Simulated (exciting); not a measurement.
# KAsF6: the F K edge from the Bethe–Salpeter equation, part 2 of 2

Wanted: the near-edge spectrum and the bound core excitons at the F K edge of KAsF6.

exciting sodium; X-ray absorption, core-level Bethe-Salpeter equation, exchange and statically screened direct term, Tamm-Dancoff, all-electron LAPW+lo LDA.

So far. Step 7 (Direct term alone): Maxima (height): -4.3 eV (1.03), 1.8 eV (0.67), 5.6 eV (0.53), 8.0 eV (0.34) and 18.1 eV (0.19); 1 lower ones aren't listed. Against the singlet run the r.m.s. difference is 5 %. Step 8 (Ground state with other settings): Against the second ground state the total energy moves by 10139 meV an atom and the gap by -0.75 eV.

### 9. A changed run

In this try the input is made faulty on purpose, to show what that does.

input.xml

```
<input>
  <title>KAsF6</title>
  <structure speciespath="." autormt="false" epslat="1.0e-5">
    <crystal>
      <basevect>6.9466332329 4.0106405669 4.5573895031</basevect>
      <basevect>-6.9466332329 4.0106405669 4.5573895031</basevect>
      <basevect>0.0000000000 -8.0212811339 4.5573895031</basevect>
    </crystal>
    <species speciesfile="As.xml" rmt="1.924">
      <atom coord="0.0000000000 0.0000000000 0.0000000000"/>
    </species>
    <species speciesfile="K.xml" rmt="2.117">
      <atom coord="0.5000000000 0.5000000000 0.5000000000"/>
    </species>
    <species speciesfile="F.xml" rmt="1.395">
      <atom coord="0.7350000000 0.0740000000 0.7350000000"/>
      <atom coord="0.7350000000 0.7350000000 0.0740000000"/>
      <atom coord="0.0740000000 0.7350000000 0.7350000000"/>
      <atom coord="0.2650000000 0.9260000000 0.2650000000"/>
      <atom coord="0.9260000000 0.2650000000 0.2650000000"/>
      <atom coord="0.2650000000 0.2650000000 0.9260000000"/>
    </species>
  </structure>
  <groundstate do="skip" xctype="LDA_PW" ngridk="3 3 3" rgkmax="3.5" gmaxvr="14" nempty="8" swidth="0.001" maxscl="100" epsengy="1e-5"/>
  <xs xstype="BSE" ngridk="3 3 3" ngridq="3 3 3" vkloff="0.097 0.273 0.493" rgkmax="3.5" nempty="47" gqmax="3" lmaxapwwf="5" lmaxemat="2" broad="0.01654" tevout="true">
    <energywindow intv="23.603 25.220" points="439"/>
    <screening screentype="full" nempty="75"/>
    <BSE xas="true" xasspecies="3" xasatom="1" xasedge="K" bsetype="singlet" nstlxas="1 43"/>
    <qpointset>
      <qpoint>0 0 0</qpoint>
    </qpointset>
    <plan>
      <doonly task="xsgeneigvec"/>
      <doonly task="writepmatxs"/>
      <doonly task="scrgeneigvec"/>
      <doonly task="scrwritepmat"/>
      <doonly task="screen"/>
      <doonly task="scrcoulint"/>
      <doonly task="exccoulint"/>
    </plan>
  </xs>
</input>
```

input.xml for the last start (plan only)

```
  <plan>
    <doonly task="bse"/>
  </plan>
```

On the command line:

```bash
$ OMP_NUM_THREADS=1 mpirun -n 4 exciting
$ OMP_NUM_THREADS=4 exciting
```

Numbers of over 12 decimals in the logs are rounded to 6 here.

Output:

```text
| EXCITING SODIUM started for task xsgeneigvec ( 301)                          =
One-shot GS runs for BSE calculations
One-shot GS runs for k+qmt/2 grids
Info(xsgeneigvec): Generating eigenvectors for Q-point      1
Info(xsgeneigvec): Generation of eigenvectors finished
| EXCITING SODIUM started for task writepmatxs ( 320)                          =
Info(writepmatxs): Momentum matrix elements finished
| EXCITING SODIUM started for task scrgeneigvec ( 401)                         =
One-shot GS runs for BSE calculations
One-shot GS runs for k+qmt/2 grids
[...]
Info(setup_bse_block): Setting up RR part of hamiltonian
Info(setup_bse_block): Singlet spin state
Info(bse): Diagonalizing RR Hamiltonian (TDA)
Info(bse): Invoking Lapack routine ZHEEVR
      2322 eigen solutions found in the interval:
         i1=       1 i2=    2322
Info(bse): Writing excition energies and oscillator strengths to text file.
Info(makespectrum_dist): Making spectrum using formula for coupling with time reversed AR basis.
Info(makespectrum_dist): Using formalism for vanishing momentum transfer.
Info(writederived): Writing quantities derived from the macroscopic dielectric function.
Info(bselauncher): Spectrum finished for iqmt=  1
Info(bselauncher): All done for BSE type singlet
```

The job ended after 10 min (4 MPI ranks of Arm Neoverse V2, shared host).

The input has a fault: the basis cutoff rgkmax is far too low. Against the singlet run the r.m.s. difference is 93 %. Moving the earlier curve by +3.2 eV leaves 19 %. The highest maximum lies at -1.1 eV (1.00), against -4.3 eV (1.00). The first bright state moves from -4.24 to -1.14 eV. The lowest bare transition of this run lies at 3.03 eV, against 0.19. A small basis shifts bands and core levels against each other.

```csv
E (eV),first run,this run
-7.0,0.03,0.01
-6.0,0.07,0.01
-5.0,0.27,0.02
-4.0,0.79,0.03
-3.0,0.13,0.06
-2.0,0.06,0.22
-1.0,0.06,0.91
0.0,0.08,0.15
1.0,0.21,0.06
2.0,0.63,0.07
3.0,0.35,0.06
4.0,0.29,0.13
5.0,0.39,0.62
6.0,0.47,0.47
7.0,0.31,0.30
8.0,0.34,0.30
9.0,0.22,0.51
10.0,0.18,0.47
11.0,0.19,0.39
12.0,0.16,0.34
13.0,0.11,0.19
14.0,0.11,0.19
15.0,0.10,0.18
16.0,0.11,0.13
17.0,0.15,0.11
18.0,0.19,0.11
19.0,0.18,0.12
20.0,0.15,0.14
21.0,0.14,0.18
22.0,0.14,0.20
23.0,0.12,0.18
```

### 10. The levels of theory side by side

```csv
level,curve passes 0.15 (eV),highest maximum (eV),its height
IP,-0.2,6.2,0.55
RPA,-0.1,0.7,0.54
direct only,-5.4,-4.3,1.03
singlet,-5.3,-4.3,1.00
```

```csv
E (eV),IP,RPA,direct only,singlet
-7.0,0.00,0.00,0.03,0.03
-6.0,0.01,0.01,0.07,0.07
-5.0,0.01,0.01,0.31,0.27
-4.0,0.01,0.01,0.71,0.79
-3.0,0.01,0.01,0.12,0.13
-2.0,0.02,0.02,0.06,0.06
-1.0,0.05,0.05,0.06,0.06
0.0,0.21,0.19,0.08,0.08
1.0,0.39,0.40,0.22,0.21
2.0,0.08,0.08,0.63,0.63
3.0,0.05,0.05,0.34,0.35
4.0,0.06,0.06,0.29,0.29
5.0,0.19,0.18,0.39,0.39
6.0,0.51,0.50,0.46,0.47
7.0,0.36,0.36,0.31,0.31
8.0,0.38,0.38,0.34,0.34
9.0,0.51,0.51,0.22,0.22
10.0,0.34,0.34,0.18,0.18
11.0,0.35,0.35,0.18,0.19
12.0,0.31,0.31,0.15,0.16
13.0,0.30,0.30,0.11,0.11
14.0,0.26,0.26,0.11,0.11
15.0,0.20,0.20,0.10,0.10
16.0,0.19,0.19,0.11,0.11
17.0,0.15,0.15,0.15,0.15
18.0,0.15,0.15,0.18,0.19
19.0,0.15,0.15,0.18,0.18
20.0,0.20,0.20,0.15,0.15
21.0,0.25,0.25,0.14,0.14
22.0,0.22,0.22,0.14,0.14
23.0,0.23,0.23,0.12,0.12
```

### 11. Results

```yaml
absorber_and_edge: F K, atom 3
surroundings: 1 As at 1.81 Å (terminal, site symmetry m)
first_bright_state: -4.24 eV from the Kohn–Sham onset, on this mesh
highest_maximum: -4.3 eV
cost_of_the_bse_run: 23 min on 4 MPI ranks of Arm Neoverse V2, shared host; the last task ran on as many threads
```

What this shows: Is a core exciton bound? Yes on this mesh: the first bright state (over 5 % of the brightest) lies at -4.24 eV from the Kohn–Sham onset and at -4.43 eV from the lowest bare transition of its own mesh; weaker or dark states reach down to -4.30 eV. Exchange alone changes the independent-particle spectrum by 2 % r.m.s. Leaving exchange out of the full kernel changes the spectrum by 5 % r.m.s. With 27 k points the binding energies are rough, and fine structure above the first lines is partly noise of the mesh. The kernel cutoff is low for a compact core orbital, so the effect of exchange is a lower bound. The zero comes from the unshifted 3×3×3 ground-state mesh; it is exact only where the band minimum lies on that mesh. The Kohn–Sham onset, 652 eV, is no photon energy: the scale needs a rigid shift. Bands and screening come from semilocal DFT, whose small gap overscreens. Vibrations and energy-dependent lifetimes are left out. The structure is a published determination, not relaxed.

[Banner, clock and machine lines of the logs are left out without a mark of their own.]

[Logs are printed without paths, hosts, clocks, repeated set-up lines and the standing remarks that a program may print on its own settings, such as how far it seeks lower states.]

[Hosts, paths, dates, database ids (printed as entryN), source tags and the programs' standing remarks are cut or masked in the printed files.]
